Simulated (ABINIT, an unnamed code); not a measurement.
# Quasiparticle gap of GaN (F-43m) in ABINIT, part 2 of 3

How does a plane-wave GW calculation on GaN (F-43m) run from the first input to the gap?

ABINIT 10.8.3.22 (patched build); LDA and many-body steps on it, plane waves. Known limits of the many-body steps: not at the basis limit; exchange with frozen shells missing; no spin-orbit coupling; coarse k mesh.

So far. Step 2 (Ground state): The gap is direct, at Γ.

### 3. Bands along the symmetry lines

Level of this step: DFT, LDA, plane waves, norm-conserving pseudopotentials (ABINIT).

Levels along a band path, at the cheap level, show where the edges lie and whether the meshes to come will hold them.

Contents of run.abi:

```
acell 3*1.0 Angstrom
rprim 
  0.000000000000 2.253500607500 2.253500607500
  2.253500607500 0.000000000000 2.253500607500
  2.253500607500 2.253500607500 0.000000000000
ntypat 2
znucl 31 7
natom 2
typat 1 2
xred 
  0.000000000000 0.000000000000 0.000000000000
  0.750000000000 0.750000000000 0.750000000000
pp_dirpath "pseudos"
pseudos "Ga.upf, N.upf"
ecut 36
iscf -2
irdden 1
kptopt 0
nkpt 50
kpt 
  0.00000000 0.00000000 0.00000000
  -0.06250000 -0.06250000 0.00000000
  -0.12500000 -0.12500000 0.00000000
  -0.18750000 -0.18750000 0.00000000
  -0.25000000 -0.25000000 0.00000000
  -0.31250000 -0.31250000 0.00000000
  -0.37500000 -0.37500000 0.00000000
  -0.43750000 -0.43750000 0.00000000
  -0.50000000 -0.50000000 0.00000000
  -0.48437500 -0.48437500 0.03125000
  -0.46875000 -0.46875000 0.06250000
  -0.45312500 -0.45312500 0.09375000
  -0.43750000 -0.43750000 0.12500000
  -0.42187500 -0.42187500 0.15625000
  -0.40625000 -0.40625000 0.18750000
  -0.39062500 -0.39062500 0.21875000
  -0.37500000 -0.37500000 0.25000000
  -0.37500000 0.00000000 0.37500000
  -0.32812500 0.00000000 0.32812500
  -0.28125000 0.00000000 0.28125000
  -0.23437500 0.00000000 0.23437500
  -0.18750000 0.00000000 0.18750000
  -0.14062500 0.00000000 0.14062500
  -0.09375000 0.00000000 0.09375000
  -0.04687500 0.00000000 0.04687500
  0.00000000 0.00000000 0.00000000
  0.00000000 0.00000000 0.06250000
  0.00000000 0.00000000 0.12500000
  0.00000000 0.00000000 0.18750000
  0.00000000 0.00000000 0.25000000
  0.00000000 0.00000000 0.31250000
  0.00000000 0.00000000 0.37500000
  0.00000000 0.00000000 0.43750000
  0.00000000 0.00000000 0.50000000
  -0.06250000 -0.03125000 0.46875000
  -0.12500000 -0.06250000 0.43750000
  -0.18750000 -0.09375000 0.40625000
  -0.25000000 -0.12500000 0.37500000
  -0.31250000 -0.15625000 0.34375000
  -0.37500000 -0.18750000 0.31250000
  -0.43750000 -0.21875000 0.28125000
  -0.50000000 -0.25000000 0.25000000
  -0.50000000 -0.28125000 0.21875000
  -0.50000000 -0.31250000 0.18750000
  -0.50000000 -0.34375000 0.15625000
  -0.50000000 -0.37500000 0.12500000
  -0.50000000 -0.40625000 0.09375000
  -0.50000000 -0.43750000 0.06250000
  -0.50000000 -0.46875000 0.03125000
  -0.50000000 -0.50000000 0.00000000
istwfk *1
nband 16
nbdbuf 2
tolwfr 1e-08
nstep 40
prtwf 0
prtvol 0
indata_prefix "in"
outdata_prefix "out"
tmpdata_prefix "tmp"
```

On the command line:

```bash
> abinit run.abi > log
```

Numbers of over 12 decimals in the logs are rounded to 6 here.

The program printed:

```text
.Version 10.8.3.22 of ABINIT. v10.8.2 released Aug 2026.

 Symmetries : space group F-4 3 m (#216); Bravais cF (face-center cubic)
[... echo of the input left out ...]
== DATASET  1 ==================================================================
-   mpi_nproc: 1, omp_nthreads: -1 (-1 if OMP is not activated)

--- !DatasetInfo
iteration_state: {dtset: 1, }
dimensions: {natom: 2, nkpt: 50, mband: 16, nsppol: 1, nspinor: 1, nspden: 1, mpw: 1639, }
cutoff_energies: {ecut:  36.0, pawecutdg:  -1.0, }
electrons: {nelect:   1.80000000E+01, charge:   0.00000000E+00, occopt:   1.00000000E+00, tsmear:   1.00000000E-02, }

 Real(R)+Recip(G) space primitive vectors, cartesian coordinates (Bohr,Bohr^-1):
 R(1)=  0.0000000  4.2584990  4.2584990  G(1)= -0.1174123  0.1174123  0.1174123
 R(2)=  4.2584990  0.0000000  4.2584990  G(2)=  0.1174123 -0.1174123  0.1174123
 R(3)=  4.2584990  4.2584990  0.0000000  G(3)=  0.1174123  0.1174123 -0.1174123
 Unit cell volume ucvol=  1.5445417E+02 bohr^3
 Angles (23,13,12)=  6.00000000E+01  6.00000000E+01  6.00000000E+01 degrees

 getcut: wavevector=  0.0000  0.0000  0.0000  ngfft=  36  36  36
         ecut(hartree)=     36.000   => boxcut(ratio)=   2.21317

 getcut : COMMENT -
  Note that boxcut > 2.2 ; recall that boxcut=Gcut(box)/Gcut(sphere) = 2
  is sufficient for exact treatment of convolution.
  Such a large boxcut is a waste : you could raise ecut
  e.g. ecut=   44.083054 Hartrees makes boxcut=2

--- Pseudopotential description ------------------------------------------------
- Ga Generated using ONCVPSP code by D. R. Hamann
- 31.00000  13.00000  180309                  znucl, zion, pspdat
12 -1012 2 -1 1858                            pspcod,pspxc,lmax,lloc,mmax
     nproj     2     2     2
  pspatm : epsatm=   24.58383104
         --- l  ekb(1:nproj) -->
             0    7.046673    1.171794
             1    6.542514    1.190586
             2   -8.404011   -2.823845
 pspatm: atomic psp has been read  and splines computed

- N Generated using ONCVPSP code by D. R. Hamann
-  7.00000   5.00000  180309                  znucl, zion, pspdat
12 -1012 1 -1 1058                            pspcod,pspxc,lmax,lloc,mmax
     nproj     2     2     0
  pspatm : epsatm=    5.30777321
         --- l  ekb(1:nproj) -->
[...]
pspatm: atomic psp has been read  and splines computed

--------------------------------------------------------------------------------

================================================================================
 prteigrs : about to open file out_EIG
 Non-SCF case, kpt    1 (  0.00000  0.00000  0.00000), residuals and eigenvalues=
  6.37E-09  1.76E-09  5.28E-09  7.79E-09  2.80E-09  5.11E-09  3.27E-09  5.34E-09
  9.40E-09  2.58E-09  1.51E-09  2.33E-09  8.12E-09  7.53E-09  6.27E-07  1.52E-06
 -3.9795E-01 -3.1915E-01 -3.1915E-01 -3.1915E-01 -3.0775E-01 -3.0775E-01
[...]
-3.9581E-01 -3.1875E-01 -3.1875E-01 -3.1857E-01 -3.0788E-01 -3.0763E-01
[...]
5.6015E-01  7.9351E-01  8.4305E-01  8.7888E-01
 Non-SCF case, kpt    3 ( -0.12500 -0.12500  0.00000), residuals and eigenvalues=
[...]
5.7356E-01  7.1336E-01  8.9444E-01  9.0885E-01
[...]
Non-SCF case, kpt   49 ( -0.50000 -0.46875  0.03125), residuals and eigenvalues=
[...]
Non-SCF case, kpt   50 ( -0.50000 -0.50000  0.00000), residuals and eigenvalues=
[...]
-3.6344E-01 -3.1619E-01 -3.0818E-01 -3.0818E-01 -3.0496E-01 -2.3688E-01
 -4.5961E-02  8.2036E-02  8.2036E-02  3.0301E-01  4.2100E-01  6.0533E-01
[...]
--- !ResultsGS
iteration_state: {dtset: 1, }
comment   : Summary of ground state results
lattice_vectors:
- [  0.0000000,   4.2584990,   4.2584990, ]
- [  4.2584990,   0.0000000,   4.2584990, ]
- [  4.2584990,   4.2584990,   0.0000000, ]
lattice_lengths: [   6.02243,    6.02243,    6.02243, ]
lattice_angles: [ 60.000,  60.000,  60.000, ] # degrees, (23, 13, 12)
lattice_volume:   1.5445417E+02
convergence: {deltae:  0.000E+00, res2:  0.000E+00, residm:  9.960E-09, diffor:  0.000E+00, }
etotal    :  -8.67733219E+01
entropy   :   0.00000000E+00
fermie    :   1.82122820E-01
cartesian_stress_tensor: null
pressure_GPa: null
xred      :
- [  0.0000E+00,   0.0000E+00,   0.0000E+00, Ga]
- [  7.5000E-01,   7.5000E-01,   7.5000E-01,  N]
cartesian_forces: null
force_length_stats: {min: null, max: null, mean: null, }

 Integrated electronic density in atomic spheres:
 ------------------------------------------------
 Atom  Sphere_radius  Integrated_density
[...]
================================================================================

 ----iterations are completed or convergence reached----

 Mean square residual over all n,k,spin=   51.810E-10; max=  99.600E-10
 reduced coordinates (array xred) for    2 atoms
       0.000000000000      0.000000000000      0.000000000000
       0.750000000000      0.750000000000      0.750000000000

 cartesian coordinates (angstrom) at end:
    1      0.000000     0.000000     0.000000
    2      3.380251     3.380251     3.380251
 length scales=  1.889726125908  1.889726125908  1.889726125908 bohr
              =  1.000000000000  1.000000000000  1.000000000000 angstroms
 prteigrs : about to open file out_EIG
 Eigenvalues (hartree) for nkpt=  50  k points:
 kpt#   1, nband= 16, wtk=  1.00000, kpt=  0.0000  0.0000  0.0000 (reduced coord)
[...]
kpt#   2, nband= 16, wtk=  1.00000, kpt= -0.0625 -0.0625  0.0000 (reduced coord)
[...]
kpt#   3, nband= 16, wtk=  1.00000, kpt= -0.1250 -0.1250  0.0000 (reduced coord)
[...]
kpt#  49, nband= 16, wtk=  1.00000, kpt= -0.5000 -0.4687  0.0313 (reduced coord)
[...]
kpt#  50, nband= 16, wtk=  1.00000, kpt= -0.5000 -0.5000  0.0000 (reduced coord)
  -0.36344   -0.31619   -0.30818   -0.30818   -0.30496   -0.23688   -0.04596    0.08204
   0.08204    0.30301    0.42100    0.60533    0.68746    0.68746    0.97701    1.10081

== END DATASET(S) ==============================================================
================================================================================

 -outvars: echo values of variables after computation  --------
            nband          16
             nkpt          50
          spgroup         216
 [... the other variables as echoed above ...]

 Calculation completed.
```

Numbers from this step:

```yaml
gap: 1.770 eV
k_of_the_valence_top: 0, 0, 0
k_of_the_conduction_bottom: 0, 0, 0
least_direct_gap: 1.770 eV
```

The gap is 1.770 eV, as in the run before at this level.

Electronic bands along the path, in eV, zero at the top of the highest filled band:

| point | band 6 | band 7 | band 8 | band 9 | band 10 | band 11 | band 12 | band 13 |
| --- | --- | --- | --- | --- | --- | --- | --- | --- |
| Γ | -13.33 | 0.00 | 0.00 | 0.00 | 1.77 | 10.16 | 10.16 | 10.16 |
| halfway | -13.08 | -3.42 | -1.50 | -1.50 | 4.54 | 7.24 | 11.49 | 11.83 |
| X | -11.40 | -6.21 | -2.72 | -2.72 | 3.29 | 6.50 | 11.52 | 13.75 |
| halfway | -11.33 | -6.11 | -3.38 | -2.58 | 3.88 | 6.96 | 11.39 | 13.41 |
| U | -11.24 | -5.94 | -4.30 | -2.19 | 4.92 | 7.72 | 10.89 | 12.68 |
| jump to K | -11.24 | -5.94 | -4.30 | -2.19 | 4.92 | 7.72 | 10.89 | 12.68 |
| halfway | -12.91 | -4.20 | -2.15 | -0.54 | 5.18 | 8.36 | 9.48 | 11.00 |
| Γ | -13.33 | 0.00 | 0.00 | 0.00 | 1.77 | 10.16 | 10.16 | 10.16 |
| halfway | -13.23 | -3.86 | -0.53 | -0.53 | 4.04 | 8.64 | 10.62 | 10.62 |
| L | -11.90 | -7.11 | -0.98 | -0.98 | 4.56 | 8.61 | 10.24 | 10.24 |
| halfway | -11.56 | -6.48 | -3.03 | -1.79 | 6.53 | 6.93 | 9.94 | 11.56 |
| W | -11.12 | -5.77 | -3.73 | -3.68 | 6.14 | 8.23 | 10.18 | 10.94 |
| halfway | -11.26 | -6.02 | -3.24 | -3.21 | 4.51 | 7.32 | 11.28 | 12.13 |
| X | -11.40 | -6.21 | -2.72 | -2.72 | 3.29 | 6.50 | 11.52 | 13.75 |

The electronic bands as a text plot (rows in eV, shown from -8.0 to 7.8 only):

```
    7.4 |     ++        ++++++++                     + ++    +
    6.8 |       ++++++++    ++                        ++      +++
    6.1 |                     ++                     +  ++++
    5.5 |                  +    +                   +       +
    4.8 |     ++         ++                    +++++         +
    4.2 |    +  +++    ++        ++         +++               +
    3.5 |  ++      ++++            ++      +                   ++
    2.8 |                                ++
    2.2 | +                          +  +
    1.5 |+                            ++
    0.9 |
    0.2 |*                         ******
   -0.4 | ***                   ******  *******
   -1.1 |    *              **** **            *******
   -1.8 |  ** ****         *       **    **         * *
   -2.4 |    *    *********     *          *         * **
   -3.1 |             **      ** **                   *  *   ****
   -3.7 |     **        *   **              *          ******
   -4.4 |       **       ***    *
   -5.0 |         *           **             **
   -5.7 |          **    *****                          ******
   -6.4 |            ****                      *      **      ***
   -7.0 |                                       ******
   -7.7 |
         Γ           X  U|K            Γ         L        W     X
```

### 4. Empty states on the mesh, 4×4×4 mesh, 83 bands

The sums over transitions need many empty states on a uniform mesh; this step solves for them.

Contents of run.abi:

```
acell 3*1.0 Angstrom
rprim 
  0.000000000000 2.253500607500 2.253500607500
  2.253500607500 0.000000000000 2.253500607500
  2.253500607500 2.253500607500 0.000000000000
ntypat 2
znucl 31 7
natom 2
typat 1 2
xred 
  0.000000000000 0.000000000000 0.000000000000
  0.750000000000 0.750000000000 0.750000000000
pp_dirpath "pseudos"
pseudos "Ga.upf, N.upf"
ecut 36
ngkpt 4 4 4
nshiftk 1
shiftk 0 0 0
kptopt 1
chksymbreak 0
iscf -2
irdden 1
istwfk *1
nband 83
nbdbuf 6
tolwfr 1e-09
nstep 60
prtvol 0
indata_prefix "in"
outdata_prefix "out"
tmpdata_prefix "tmp"
```

On the command line:

```bash
> abinit run.abi > log
```

The program printed:

```text
.Version 10.8.3.22 of ABINIT. v10.8.2 released Aug 2026.

 Symmetries : space group F-4 3 m (#216); Bravais cF (face-center cubic)
[... echo of the input left out ...]
== DATASET  1 ==================================================================
-   mpi_nproc: 1, omp_nthreads: -1 (-1 if OMP is not activated)

--- !DatasetInfo
iteration_state: {dtset: 1, }
dimensions: {natom: 2, nkpt: 8, mband: 83, nsppol: 1, nspinor: 1, nspden: 1, mpw: 1639, }
cutoff_energies: {ecut:  36.0, pawecutdg:  -1.0, }
electrons: {nelect:   1.80000000E+01, charge:   0.00000000E+00, occopt:   1.00000000E+00, tsmear:   1.00000000E-02, }

 Real(R)+Recip(G) space primitive vectors, cartesian coordinates (Bohr,Bohr^-1):
 R(1)=  0.0000000  4.2584990  4.2584990  G(1)= -0.1174123  0.1174123  0.1174123
 R(2)=  4.2584990  0.0000000  4.2584990  G(2)=  0.1174123 -0.1174123  0.1174123
 R(3)=  4.2584990  4.2584990  0.0000000  G(3)=  0.1174123  0.1174123 -0.1174123
 Unit cell volume ucvol=  1.5445417E+02 bohr^3
 Angles (23,13,12)=  6.00000000E+01  6.00000000E+01  6.00000000E+01 degrees

 getcut: wavevector=  0.0000  0.0000  0.0000  ngfft=  36  36  36
         ecut(hartree)=     36.000   => boxcut(ratio)=   2.21317

 getcut : COMMENT -
  Note that boxcut > 2.2 ; recall that boxcut=Gcut(box)/Gcut(sphere) = 2
  is sufficient for exact treatment of convolution.
  Such a large boxcut is a waste : you could raise ecut
  e.g. ecut=   44.083054 Hartrees makes boxcut=2

--- Pseudopotential description ------------------------------------------------
- Ga Generated using ONCVPSP code by D. R. Hamann
- 31.00000  13.00000  180309                  znucl, zion, pspdat
12 -1012 2 -1 1858                            pspcod,pspxc,lmax,lloc,mmax
     nproj     2     2     2
  pspatm : epsatm=   24.58383104
         --- l  ekb(1:nproj) -->
             0    7.046673    1.171794
             1    6.542514    1.190586
             2   -8.404011   -2.823845
 pspatm: atomic psp has been read  and splines computed

- N Generated using ONCVPSP code by D. R. Hamann
-  7.00000   5.00000  180309                  znucl, zion, pspdat
12 -1012 1 -1 1058                            pspcod,pspxc,lmax,lloc,mmax
     nproj     2     2     0
  pspatm : epsatm=    5.30777321
         --- l  ekb(1:nproj) -->
[...]
pspatm: atomic psp has been read  and splines computed

--------------------------------------------------------------------------------

================================================================================
 prteigrs : about to open file out_EIG
 Non-SCF case, kpt    1 (  0.00000  0.00000  0.00000), residuals and eigenvalues=
  5.73E-10  1.24E-10  1.07E-10  1.13E-10  8.61E-11  1.60E-10  8.41E-11  4.33E-10
  7.50E-10  8.56E-10  2.06E-10  5.49E-10  6.75E-10  7.94E-10  3.39E-11  6.30E-10
  8.12E-10  4.80E-10  6.90E-10  4.03E-10  7.54E-11  1.29E-10  3.47E-10  8.43E-11
[...]
-3.9795E-01 -3.1915E-01 -3.1915E-01 -3.1915E-01 -3.0775E-01 -3.0775E-01
  1.8212E-01  1.8212E-01  1.8212E-01  2.4715E-01  5.5535E-01  5.5535E-01
  5.5535E-01  8.1792E-01  8.6882E-01  8.6882E-01  8.6882E-01  9.0756E-01
[...]
3.7797E+00  4.0500E+00  4.0500E+00  4.1818E+00  4.1818E+00  4.1818E+00
  4.1908E+00  4.4891E+00  4.4891E+00  4.4891E+00  4.6138E+00  4.6138E+00
  4.6138E+00  4.7558E+00  4.7560E+00  4.7669E+00  4.8203E+00
 prteigrs : prtvol=0 or 1, do not print more k-points.

--- !ResultsGS
iteration_state: {dtset: 1, }
comment   : Summary of ground state results
lattice_vectors:
- [  0.0000000,   4.2584990,   4.2584990, ]
- [  4.2584990,   0.0000000,   4.2584990, ]
- [  4.2584990,   4.2584990,   0.0000000, ]
lattice_lengths: [   6.02243,    6.02243,    6.02243, ]
lattice_angles: [ 60.000,  60.000,  60.000, ] # degrees, (23, 13, 12)
lattice_volume:   1.5445417E+02
convergence: {deltae:  0.000E+00, res2:  0.000E+00, residm:  9.991E-10, diffor:  0.000E+00, }
etotal    :  -8.67733219E+01
entropy   :   0.00000000E+00
fermie    :   1.82122820E-01
cartesian_stress_tensor: null
pressure_GPa: null
xred      :
- [  0.0000E+00,   0.0000E+00,   0.0000E+00, Ga]
- [  7.5000E-01,   7.5000E-01,   7.5000E-01,  N]
cartesian_forces: null
force_length_stats: {min: null, max: null, mean: null, }

 Integrated electronic density in atomic spheres:
 ------------------------------------------------
 Atom  Sphere_radius  Integrated_density
[...]
================================================================================

 ----iterations are completed or convergence reached----

 Mean square residual over all n,k,spin=   35.485E-11; max=  99.911E-11
 reduced coordinates (array xred) for    2 atoms
[...]
0.750000000000      0.750000000000      0.750000000000

 cartesian coordinates (angstrom) at end:
    1      0.000000     0.000000     0.000000
    2      3.380251     3.380251     3.380251
 length scales=  1.889726125908  1.889726125908  1.889726125908 bohr
              =  1.000000000000  1.000000000000  1.000000000000 angstroms
 prteigrs : about to open file out_EIG
 Eigenvalues (hartree) for nkpt=   8  k points:
 kpt#   1, nband= 83, wtk=  0.01563, kpt=  0.0000  0.0000  0.0000 (reduced coord)
[...]
3.77969    3.77969    3.77969    4.04998    4.04998    4.18182    4.18182    4.18182
   4.19077    4.48912    4.48912    4.48912    4.61384    4.61384    4.61384    4.75585
   4.75595    4.76690    4.82029
 prteigrs : prtvol=0 or 1, do not print more k-points.

== END DATASET(S) ==============================================================
================================================================================

 -outvars: echo values of variables after computation  --------
            nband          83
             nkpt           8
          spgroup         216
 [... the other variables as echoed above ...]

 Calculation completed.
```

This step gave:

```yaml
gap: 1.770 eV
k_of_the_valence_top: 0, 0, 0
k_of_the_conduction_bottom: 0, 0, 0
least_direct_gap: 1.770 eV
k_points_computed: 8
lowest_point_of_the_top_converged_band_above_the_valence_top: 107.4101 eV
```

On this mesh the gap is 1.770 eV.

(Part 2 of 3 ends here.)

[Paths, hosts, dates, memory and timing lines, banners, echoed tables and standing remarks are left out of the program output.]

[Logs are printed without paths, hosts, clocks, repeated set-up lines and the standing remarks that a program may print on its own settings, such as how far it seeks lower states.]

[Runs of the session that timed out or met a known fault of the program may be left out.]

[Hosts, paths, dates, database ids (printed as entryN), source tags and the programs' standing remarks are cut or masked in the printed files.]

[G0W0 gaps are taken among the corrected bands and points alone; a level outside them can change the order at an edge.]

[Where the unnamed code stands beside ABINIT at settings called matched, ABINIT's density can come from a denser mesh and the files from another edition; pairs whose starting gaps differed by over 0.03 eV were left out, so agreement reads better than it is.]
